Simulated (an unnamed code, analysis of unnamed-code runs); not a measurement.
# Te_P under the (001) surface of Sr4P2O: energy against depth

How does the energy of Te_P change with depth under the (001) face of Sr4P2O? Model: a cell of 56 host atoms with 1 P taken out and 1 Te put in, a symmetric slab with vacuum.

Calculated with the unnamed code; plane-wave PAW DFT, PBE and LDA; a slab with vacuum, neutral defects.

Most raw output is cut from this account.

## 1. Set-up

The cell holds 56 atoms: 32 Sr, 15 P, 1 Te and 8 O. Its edges and angles: a = 9.629 Å, b = 9.629 Å, c = 27.000 Å, α = 90.0°, β = 90.0°, γ = 90.0°. It derives from Sr4P2O (space group I4/mmm), repeated 2×2×1. Vacuum lies along c. Nearest the centre at fractional (0.500, 0.489, 0.729): Te10 at 0.00 Å, Sr17 at 3.15 Å, Sr1 at 3.16 Å, Sr29 at 3.16 Å, Sr32 at 3.19 Å, Sr4 at 3.19 Å, Sr3 at 3.34 Å, Sr15 at 3.74 Å.

As a file:

```xyz
56
Lattice="9.6285 0.0000 0.0000 0.0000 9.6285 0.0000 0.0000 0.0000 27.0000" Properties=species:S:1:pos:R:3
Sr    2.7208    2.4130   20.2339
Sr    4.8220    5.1267    6.7553
Sr    4.8191    2.3797   17.2852
Sr    2.4464    4.8199   17.5420
Sr    4.8143    4.5150   12.3348
Sr    2.1070    2.4102   14.6524
Sr    2.4094    4.8554    9.4423
Sr    4.7788    2.4103    9.1611
P     2.2857    2.4091    7.3147
Te    4.8187    4.7108   19.6764
P     4.8205    4.9040   15.3248
P     2.5106    2.4101   11.6623
O     2.4278    2.4129   17.7062
O     4.8169    4.8332    9.2832
Sr    2.1040    7.2228   20.2336
Sr    4.8176    9.3237    6.7552
Sr    4.8198    7.2607   17.8291
Sr    2.3783    9.6344   17.5465
Sr    4.8179    9.9358   12.3367
Sr    2.7161    7.2291   14.6557
Sr    2.4094    9.5935    9.4456
Sr    4.8535    7.2247    9.7033
P     2.5185    7.2248    7.3119
P     4.8193    9.7565   19.6748
P     4.8200    9.5338   15.3270
P     2.3275    7.2234   11.6649
O     2.3970    7.2268   17.7041
O     4.8165    9.6161    9.2829
Sr    6.9164    2.4086   20.2338
Sr    9.6315    4.5074    6.7550
Sr    9.6335    2.4465   17.8287
Sr    7.1925    4.8200   17.5460
Sr    9.6339    5.1215   12.3364
Sr    7.5293    2.4141   14.6540
Sr    7.2238    4.7793    9.4473
Sr    9.6678    2.4102    9.7035
P     7.3319    2.4104    7.3128
P     9.6347    4.9423   19.6740
P     9.6335    4.7190   15.3267
P     7.1400    2.4098   11.6645
O     7.2105    2.4125   17.7063
O     9.6308    4.8016    9.2830
Sr    7.5364    7.2267   20.2340
Sr    9.6336    9.9401    6.7553
Sr    9.6337    7.1940   17.2852
Sr    7.2605    9.6341   17.5423
Sr    9.6301    9.3278   12.3337
Sr    6.9226    7.2249   14.6524
Sr    7.2233    9.6695    9.4440
Sr    9.5932    7.2242    9.1597
P     7.1011    7.2246    7.3145
P     9.6336    9.5244   19.6760
P     9.6342    9.7178   15.3243
P     7.3252    7.2239   11.6624
O     7.2425    7.2271   17.7062
O     9.6308    9.6468    9.2848
```

The cell's shortest repeat is 9.6 Å.

## 2. The clean slab

The slab is cut stoichiometric, symmetric and without a dipole, at the in-plane lattice of the database's bulk structure, and all its atoms relax. Miller indices refer to pymatgen's conventional standard cell, whose axes can be ordered otherwise than in the space-group symbol.

The input, slab/input.yaml:

```yaml
crystal:
  lattice:
    - [4.814256, 0.0, 0.0]
    - [0.0, 4.814256, 0.0]
    - [0.0, 0.0, 27.0]
  atoms:
    - { symbol: Sr, position: [0.5, 0.5, 0.7518156] }
    - { symbol: Sr, position: [1.0, 1.0, 0.2481844] }
    - { symbol: Sr, position: [1.0, 0.5, 0.6481053] }
    - { symbol: Sr, position: [0.5, 1.0, 0.6481053] }
    - { symbol: Sr, position: [1.0, 1.0, 0.4556049] }
    - { symbol: Sr, position: [0.5, 0.5, 0.5443951] }
    - { symbol: Sr, position: [0.5, 1.0, 0.3518946] }
    - { symbol: Sr, position: [1.0, 0.5, 0.3518946] }
    - { symbol: P, position: [0.5, 0.5, 0.2718843] }
    - { symbol: P, position: [1.0, 1.0, 0.7281157] }
    - { symbol: P, position: [1.0, 1.0, 0.568095] }
    - { symbol: P, position: [0.5, 0.5, 0.431905] }
    - { symbol: O, position: [0.5, 0.5, 0.6481053] }
    - { symbol: O, position: [1.0, 1.0, 0.3518946] }
basis:
  ecutwfc: 420
  xc_grid: 2
hamiltonian:
  xc: pbe
kpoints:
  mp_grid: { grid: [4, 4, 1] }
scf:
  occupations: { method: fermi_dirac, width: 0.01 }
  max_iter: 80
relax:
  f_tol: 0.01
  max_steps: 100
  random_displacement: { amplitude: 0.03, seed: 1574 }
output:
  forces: true
  eigenvalues: true
```

Command:

```
dft run input.yaml --threads 4 --pin off --max-ram 18841MiB --backend cpu --events-out ev --progress --plain --runs-dir out
```

It took 68 s on 4 threads of Arm Neoverse V2, shared host; peak memory 1.3 GiB; 4.3 min of CPU time.

The steps of the relaxation:

```csv
step,energy less that of the first step (eV),largest force component (eV/Å)
1,0.0000,0.3836
2,0.1146,0.8175
3,-0.0855,0.1929
4,-0.1164,0.1021
5,-0.1257,0.0120
6,-0.1259,0.0025
```

Relaxation step 2 was tried and not accepted.

The atoms that moved most (Å, from the sites as typed, ahead of the random displacement, the mean shift of all atoms taken out):

```csv
atom,dx,dy,dz,length
O13,0.000,0.000,0.261,0.261
O14,0.000,0.000,-0.261,0.261
Sr4,0.000,0.000,0.085,0.085
Sr7,0.000,0.000,-0.085,0.085
Sr3,0.000,0.000,0.085,0.085
Sr8,0.000,0.000,-0.085,0.085
P10,0.000,0.000,0.056,0.056
P9,0.000,0.000,-0.056,0.056
```

Final coordinates:

```xyz
14
Lattice="4.8143 0.0000 0.0000 0.0000 4.8143 0.0000 0.0000 0.0000 27.0000" Properties=species:S:1:pos:R:3
Sr    2.4112    2.4115   20.2743
Sr    4.8177    4.8182    6.7148
Sr    4.8185    2.4113   17.5786
Sr    2.4116    4.8185   17.5786
Sr    4.8179    4.8187   12.3260
Sr    2.4103    2.4114   14.6629
Sr    2.4110    4.8181    9.4105
Sr    4.8182    2.4110    9.4105
P     2.4112    2.4109    7.2795
P     4.8187    4.8184   19.7095
P     4.8191    4.8183   15.3346
P     2.4113    2.4108   11.6544
O     2.4114    2.4114   17.7540
O     4.8181    4.8181    9.2351
```

With the common shift taken out, atoms move by up to 0.26 Å from the bulk-cut sites, and by up to 0.26 Å along the normal.

On a dense mesh the slab's energy differs by 2 meV an atom, so the sampling is kept; the layers are compared at one sampling, where most of this error should cancel, which was not tested.

## 3. Does the supercell reconstruct?

The clean supercell is relaxed from displaced atoms, since a reconstruction that only the larger cell allows would otherwise be counted to the defect.

The input, pristine.relax/input.yaml:

```yaml
crystal:
  lattice:
    - [9.628512, 0.0, 0.0]
    - [0.0, 9.628512, 0.0]
    - [0.0, 0.0, 27.0]
  atoms:
    - { symbol: Sr, position: [0.25041808, 0.25045744, 0.75089868] }
    - { symbol: Sr, position: [0.5003586, 0.50041372, 0.24869698] }
    - { symbol: Sr, position: [0.50044526, 0.25043695, 0.65105819] }
    - { symbol: Sr, position: [0.25046409, 0.50044078, 0.65105911] }
[... 46 atom lines left out ...]
    - { symbol: P, position: [0.75041981, 0.75038848, 0.26961236] }
    - { symbol: P, position: [1.00046643, 1.00043436, 0.72998272] }
    - { symbol: P, position: [1.00049841, 1.00042057, 0.56794642] }
    - { symbol: P, position: [0.75043499, 0.75038076, 0.4316444] }
    - { symbol: O, position: [0.75044472, 0.75043993, 0.65755491] }
    - { symbol: O, position: [1.00040431, 1.00039929, 0.34204034] }
basis:
  ecutwfc: 420
  xc_grid: 2
hamiltonian:
  xc: pbe
kpoints:
  mp_grid: { grid: [2, 2, 1] }
scf:
  occupations: { method: fermi_dirac, width: 0.01 }
  max_iter: 100
output:
  forces: true
relax:
  f_tol: 0.015
  max_steps: 80
  random_displacement: { amplitude: 0.05, seed: 1583 }
```

The job ended after 6.6 min (4 threads; peak memory 11 GiB; 25 min of CPU time).

Atoms end at most 0.31 Å from the small cell's positions: the larger cell lets the slab distort, and the defects are built on the new structure.

## 4. The defect, layer by layer

Each layer's defect is relaxed from random displacements. Layer 1 is shown in full.

The input, layer1_M1.relax/input.yaml:

```yaml
crystal:
  lattice:
    - [9.628512, 0.0, 0.0]
    - [0.0, 9.628512, 0.0]
    - [0.0, 0.0, 27.0]
  atoms:
    - { symbol: Sr, position: [0.28257599, 0.25060862, 0.74940512] }
    - { symbol: Sr, position: [0.50080779, 0.53244606, 0.2501976] }
    - { symbol: Sr, position: [0.50050283, 0.24715569, 0.64019316] }
    - { symbol: Sr, position: [0.25407637, 0.50058239, 0.64970406] }
    - { symbol: Sr, position: [0.50000415, 0.46891661, 0.45684482] }
    - { symbol: Sr, position: [0.21883211, 0.25031999, 0.54268037] }
    - { symbol: Sr, position: [0.25023442, 0.50427326, 0.34971495] }
    - { symbol: Sr, position: [0.4963172, 0.25033119, 0.3393005] }
[... 44 atom lines left out ...]
    - { symbol: P, position: [1.00059271, 1.00927097, 0.56756563] }
    - { symbol: P, position: [0.76078716, 0.75025937, 0.43194041] }
    - { symbol: O, position: [0.75219156, 0.75059249, 0.65578663] }
    - { symbol: O, position: [1.00023777, 1.00190207, 0.34388309] }
basis:
  ecutwfc: 420
  xc_grid: 2
hamiltonian:
  xc: pbe
kpoints:
  mp_grid: { grid: [2, 2, 1] }
magnetization:
  spin_polarized: true
  initial_magnetization: 1
  spin_locking: { lock_magnetization: hard }
scf:
  occupations: { method: fermi_dirac, width: 0.01 }
  max_iter: 100
output:
  forces: true
relax:
  f_tol: 0.03
  max_steps: 90
  random_displacement: { amplitude: 0.05, seed: 1575 }
```

It took 13 min on 4 threads; peak memory 13 GiB; 50 min of CPU time.

The steps of the relaxation:

```csv
step,energy less that of the first step (eV),largest force component (eV/Å)
1,0.0000,1.5046
2,-0.9921,0.5096
3,-1.1468,0.1858
4,-1.2131,0.2072
5,-1.2289,0.1116
6,-1.2051,0.2330
7,-1.2542,0.0170
```

Relaxation step 6 was tried and not accepted.

The atoms that moved most (Å, from the sites as typed, ahead of the random displacement, the mean shift of all atoms taken out):

```csv
atom,dx,dy,dz,length
Te10,0.000,0.115,0.407,0.423
Sr1,-0.232,-0.271,0.057,0.362
Sr29,0.233,-0.267,0.056,0.358
Sr17,-0.001,0.105,-0.108,0.150
O13,0.012,-0.004,0.145,0.145
O41,-0.012,-0.004,0.140,0.141
P52,-0.001,0.106,0.039,0.112
Sr18,-0.041,0.008,-0.104,0.112
```

Neighbours of Te10 at the end:

```csv
atom,distance (Å)
Sr17,3.469
Sr4,3.498
Sr32,3.499
Sr29,3.560
Sr1,3.561
Sr3,3.704
Sr43,3.706
Sr15,3.707
```

All relaxations:

```csv
layer,depth (Å),moment (μB),outcome,structures computed,largest displacement from the input (Å),time
1,0.56,1,converged,7,0.42,13 min
2,4.91,1,converged,6,0.30,15 min
```

The relaxation ends 22 meV an atom lower than the displaced start, with a largest force component of 0.017 eV/Å.

## 5. Energies and states

Single points on the relaxed structures give the energies, all at one sampling, and show where the defect's states lie.

The input, layer1_M1.point.pbe/input.yaml:

```yaml
crystal:
  lattice:
    - [9.628512, 0.0, 0.0]
    - [0.0, 9.628512, 0.0]
    - [0.0, 0.0, 27.0]
  atoms:
    - { symbol: Sr, position: [0.25940721, 0.22286902, 0.75171098] }
    - { symbol: Sr, position: [0.50127461, 0.53388209, 0.24960566] }
    - { symbol: Sr, position: [0.50135573, 0.24084909, 0.64320376] }
    - { symbol: Sr, position: [0.25032039, 0.5008033, 0.65040982] }
[... 5 atom lines left out ...]
    - { symbol: Te, position: [0.50146691, 0.50162003, 0.74403723] }
[... 6 atom lines left out ...]
    - { symbol: Sr, position: [0.50138164, 0.76543044, 0.65655602] }
[... 14 atom lines left out ...]
    - { symbol: Sr, position: [0.75243771, 0.50075708, 0.65032803] }
[... 23 atom lines left out ...]
    - { symbol: O, position: [1.00126932, 1.00212893, 0.34489587] }
basis:
  ecutwfc: 420
  xc_grid: 2
hamiltonian:
  xc: pbe
kpoints:
  mp_grid: { grid: [2, 2, 1] }
magnetization:
  spin_polarized: true
  initial_magnetization: 1
  spin_locking: { lock_magnetization: hard }
scf:
  occupations: { method: fermi_dirac, width: 0.01 }
  max_iter: 80
output:
  forces: true
  eigenvalues: true
  eigenstates: { localisation: true }
  populations: true
  efg: {}
  write_density: true
  write_potential: true
  volumetric_format: npy
checkpoint:
  write: "../layer1_M1.point.pbe.run"
  compress: false
  write_wavefunctions: false
  write_every: 100000
```

Run time: 5.1 min. Hardware: 4 threads; peak memory 13 GiB; 20 min of CPU time.

From eigenstates.tsv, first k-point; energies on the run's zero. The participation number counts the atoms that a state is spread over, of 56; bands count from 0.

```csv
spin,band,energy (eV),occupation,participation,largest share on,share
down,223,2.860,1.00,8.1,P38,0.25
down,224,2.877,1.00,10.8,P37,0.15
down,225,2.884,1.00,7.5,P38,0.26
down,226,2.963,1.00,6.3,P23,0.20
down,227,3.166,1.00,9.3,P23,0.16
down,228,3.213,1.00,9.0,P9,0.16
down,229,4.394,0.00,22.8,Sr48,0.07
down,230,4.536,0.00,25.4,Sr1,0.09
down,231,4.748,0.00,36.9,Sr5,0.05
down,232,4.899,0.00,22.2,Sr2,0.07
down,233,4.926,0.00,40.6,Sr15,0.04
up,226,2.963,1.00,6.3,P23,0.20
up,227,3.165,1.00,9.3,P23,0.16
up,228,3.212,1.00,9.0,P9,0.16
up,229,4.247,1.00,21.3,Sr20,0.08
up,230,4.489,1.00,25.8,Sr1,0.08
up,231,4.636,1.00,32.7,Sr33,0.06
up,232,4.861,0.01,22.0,Sr43,0.09
up,233,4.889,0.00,39.5,Sr2,0.05
up,234,5.016,0.00,23.8,Sr5,0.07
up,235,5.075,0.00,29.8,Sr15,0.07
up,236,5.144,0.00,29.5,Sr30,0.07
```

Valence electrons by atom (Löwdin), nearest atoms first, with the excess over far atoms of the same element, which can also hold differences between inequivalent host sites (the log counts sites from 0):

```csv
atom,distance from the centre (Å),electrons,excess
Te10,0.43,17.228,-
Sr4,3.21,8.473,-0.006
Sr32,3.22,8.473,-0.006
Sr17,3.30,8.473,-0.005
Sr3,3.33,8.472,-0.007
Sr1,3.51,8.461,-0.018
Sr29,3.53,8.461,-0.018
O13,3.77,7.383,-0.001
```

The atoms' spheres hold 0.15 of the 1 μB, none over 0.02 μB.

Contact couplings A = (2/3) μ0 ge μB gN μN ρs / (2S h), for each element's most abundant magnetic isotope:

```csv
atom,isotope,distance from the centre (Å),contact spin density (e/Å³),A (MHz)
Te10,125Te,0.43,0.946,-199.3
P53,31P,7.93,0.309,82.8
P39,31P,6.47,0.299,80.1
P52,31P,6.73,0.293,78.7
P38,31P,4.81,0.270,72.3
P11,31P,4.26,0.205,55.0
P25,31P,6.46,0.205,55.0
P24,31P,4.61,0.194,52.0
P40,31P,8.67,0.104,27.8
P12,31P,8.66,0.103,27.7
```

Spin density in the ca plane at fractional y = 0.489, through the centre, with atoms of Sr and Te and P and O within 0.45 Å of it.

Values in units of 1e-3 e/Å³, 13 rows by 16 columns, each cell a mean:
```
 1.3  1.3  1.2  0.8  0.5  0.1  0.4  0.0 -0.1  1.5  0.1  0.2  0.1  0.1  0.0  0.0
 0.7  1.6  1.4  1.1  0.7  0.1  0.3  0.1  0.0  0.2  0.2  0.2  0.2  0.1  0.0  0.0
 1.1  1.9  2.1  2.1  1.6  0.6  0.2  0.3  0.4  0.4  0.4  0.3  0.2  0.1  0.0  0.0
 1.1  1.8  2.1  2.1  1.6  0.7  0.2  0.4  0.6  0.5  0.4  0.3  0.2  0.1  0.0  0.0
 0.8  1.8  1.2  0.8  0.4  0.0  0.3  0.3  0.1  0.1  0.2  0.2  0.1  0.1  0.0  0.0
 0.5  1.6  0.3 -0.1 -0.4 -0.3  0.4  0.2  0.0  0.3  0.1  0.2  0.1  0.1  0.0  0.0
 0.5  0.8  0.1 -0.1 -0.2 -0.2  0.4  0.2  0.0  0.0  0.1  0.1  0.1  0.1  0.0  0.0
 0.6  2.0  0.5  0.0 -0.3 -0.3  0.3  0.2  0.0  0.2  0.1  0.2  0.1  0.1  0.0  0.0
 0.9  1.8  1.5  1.3  0.8  0.3  0.3  0.3  0.3  0.2  0.3  0.3  0.2  0.1  0.0  0.0
 1.2  1.9  2.3  2.3  1.8  0.8  0.2  0.4  0.6  0.5  0.4  0.3  0.2  0.1  0.0  0.0
 1.0  1.8  1.9  1.9  1.3  0.5  0.2  0.2  0.3  0.3  0.3  0.3  0.2  0.1  0.0  0.0
 0.5  1.3  1.2  0.9  0.5  0.0  0.3  0.0  0.0  0.4  0.1  0.2  0.1  0.1  0.0  0.0
 2.2  2.4  1.3  0.8  0.4  0.3  0.5 -0.1 -0.2  2.0  0.1  0.2  0.1  0.1  0.0  0.0
```
Columns run along c (16.0 Å, from fractional 0.41 to 1.00 of the cell), rows up along a (9.6 Å). Atoms in or near the plane, at fractional coordinates: Sr at (0.65, 0.25), Sr at (0.46, 0.50), Te at (0.74, 0.50), P at (0.57, 0.50), Sr at (0.65, 0.75), Sr at (0.46, 0.00), P at (0.73, 0.00), P at (0.57, 0.00).

Valence density in the ca plane at fractional y = 0.489, through the centre, with atoms of Sr and Te and P and O within 0.45 Å of it. It is the smooth field of the valence electrons, not physical close to the nuclei.

Values in units of 1e0 e/Å³, 13 rows by 16 columns, each cell a mean:
```
0.5 1.7 0.3 0.4 0.5 0.3 0.1 0.2 0.6 0.4 0.1 0.0 0.0 0.0 0.0 0.0
0.1 0.2 0.1 0.1 0.3 0.2 0.3 0.2 0.2 0.2 0.0 0.0 0.0 0.0 0.0 0.0
0.0 0.0 0.0 0.0 0.1 0.3 2.1 0.9 0.1 0.0 0.0 0.0 0.0 0.0 0.0 0.0
0.0 0.0 0.0 0.0 0.1 0.4 2.3 1.1 0.1 0.0 0.0 0.0 0.0 0.0 0.0 0.0
0.1 0.1 0.0 0.1 0.2 0.2 0.5 0.2 0.2 0.2 0.1 0.0 0.0 0.0 0.0 0.0
0.5 1.7 0.3 0.3 0.6 0.3 0.1 0.1 1.3 2.9 0.2 0.0 0.0 0.0 0.0 0.0
0.9 2.5 0.6 0.4 0.4 0.4 0.1 0.1 3.5 8.2 0.3 0.0 0.0 0.0 0.0 0.0
0.3 1.0 0.2 0.2 0.5 0.3 0.1 0.1 0.7 1.2 0.2 0.0 0.0 0.0 0.0 0.0
0.0 0.1 0.0 0.1 0.1 0.2 1.1 0.4 0.1 0.1 0.0 0.0 0.0 0.0 0.0 0.0
0.0 0.0 0.0 0.0 0.0 0.5 2.3 1.2 0.1 0.0 0.0 0.0 0.0 0.0 0.0 0.0
0.0 0.0 0.0 0.1 0.1 0.3 1.6 0.6 0.1 0.1 0.0 0.0 0.0 0.0 0.0 0.0
0.1 0.4 0.1 0.2 0.4 0.2 0.1 0.2 0.4 0.2 0.0 0.0 0.0 0.0 0.0 0.0
0.7 2.2 0.4 0.5 0.4 0.4 0.1 0.3 0.5 0.5 0.1 0.0 0.0 0.0 0.0 0.0
```
Columns run along c (16.0 Å, from fractional 0.41 to 1.00 of the cell), rows up along a (9.6 Å). Atoms in or near the plane, at fractional coordinates: Sr at (0.65, 0.25), Sr at (0.46, 0.50), Te at (0.74, 0.50), P at (0.57, 0.50), Sr at (0.65, 0.75), Sr at (0.46, 0.00), P at (0.73, 0.00), P at (0.57, 0.00).

Electrostatic potential energy in the ca plane at fractional y = 0.489, through the centre, with atoms of Sr and Te and P and O within 0.45 Å of it. With pseudopotentials it is smooth inside the atoms' cores, unlike the true potential.

Values in eV, 13 rows by 16 columns, each cell a mean:
```
 -9 -41  -2  -4 -40   0   6   4 -29  -9   8   7   7   6   6   6
  2  -1   4   6   3   3  -4   2   4   6   7   7   6   6   6   6
  5   6   6   6   6  -4 -54 -19   5   7   7   6   6   6   6   6
  5   6   6   6   6  -6 -61 -24   5   7   7   6   6   6   6   6
  3   0   4   7   5   3  -9  -1   3   2   6   7   6   6   6   6
 -9 -41  -4   1 -27   0   5   4  -6  -6   3   7   7   6   6   6
-21 -65 -12  -6 -57  -7   6   5  -4   3  -1   7   7   6   6   6
 -4 -23  -1   4 -11   3   3   4  -5  -7   4   7   7   6   6   6
  4   3   5   7   6   1 -25  -6   5   5   7   7   6   6   6   6
  5   6   6   6   6  -7 -65 -28   5   7   7   6   6   6   6   6
  4   5   5   7   6  -1 -38 -11   6   7   7   7   6   6   6   6
  0  -7   2   4  -4   4   1   4  -1   4   8   7   6   6   6   6
-13 -55  -4  -9 -54  -3   6   4 -42 -16   7   7   7   6   6   6
```
Columns run along c (16.0 Å, from fractional 0.41 to 1.00 of the cell; values clipped at the 3rd and 97th percentile), rows up along a (9.6 Å). Atoms in or near the plane, at fractional coordinates: Sr at (0.65, 0.25), Sr at (0.46, 0.50), Te at (0.74, 0.50), P at (0.57, 0.50), Sr at (0.65, 0.75), Sr at (0.46, 0.00), P at (0.73, 0.00), P at (0.57, 0.00).

Against the clean slab and P (black phosphorus) and Te (trigonal tellurium):

```csv
layer,depth (Å),total moment (μB),formation energy (eV),against the deepest layer (eV)
1,0.56,1,-0.74,-0.66
2,4.91,1,-0.08,0.00
```

## 6. The same structures under LDA

LDA on the same structures tests whether the order of the layers belongs to the functional.

layer1_M1.point.lda/input.yaml, as its differences from layer1_M1.point.pbe/input.yaml of step 5:

```diff
@@ -22,3 +22,3 @@
 hamiltonian:
-  xc: pbe
+  xc: lda
 kpoints:
@@ -37,8 +37,4 @@
   populations: true
-  efg: {}
-  write_density: true
-  write_potential: true
-  volumetric_format: npy
 checkpoint:
-  write: "../layer1_M1.point.pbe.run"
+  write: "../layer1_M1.point.lda.run"
   compress: false
```

The job ended after 4.8 min (4 threads; peak memory 13 GiB; 18 min of CPU time).

Against the clean slab and P (black phosphorus) and Te (trigonal tellurium):

```csv
layer,depth (Å),total moment (μB),formation energy (eV),against the deepest layer (eV)
1,0.56,1,-0.87,-0.64
2,4.91,1,-0.23,0.00
```

The highest layer obtained now stands −0.64 eV from the deepest, against −0.66 eV before.

## 7. Outcome

```yaml
highest_less_deepest_of_the_layers_obtained_pbe: -0.66 eV
layer_of_the_lowest_energy_pbe: 1
highest_less_deepest_of_the_layers_obtained_lda: -0.64 eV
layer_of_the_lowest_energy_lda: 1
```

What this shows: Under PBE Te_P is 0.66 eV lower in layer 1 than in layer 2, 4.9 Å down, so it segregates to the surface. At 600 K the Boltzmann factor between the best layer and the deepest is about 10^6 a site, entropy of vibration left out. The functionals give the same layer as lowest. In layer 1 and 2 the held moment leaves filled levels above empty ones of the other spin, so that state is a constrained one and its energy an upper bound. The clean slab's gap at this sampling is 1.20 eV. Limits: neutral states alone; one site a layer, which need not be the same crystallographic site in every layer, at most four layers; one defect on one side of the slab, 9.6 Å from its images and with no dipole correction; the deepest layer of so thin a slab is not yet bulk, and the thickness was not varied; the in-plane lattice is the database's, not relaxed here; no adsorbates, no temperature.

[Logs are printed without paths, hosts, clocks, repeated set-up lines and the standing remarks that a program may print on its own settings, such as how far it seeks lower states.]

[Hosts, paths, dates, database ids (printed as entryN), source tags and the programs' standing remarks are cut or masked in the printed files.]

[Maps of the electrostatic potential energy from the unnamed code leave out the sawtooth potential of an applied field or a dipole correction, so their vacuum need not be flat.]
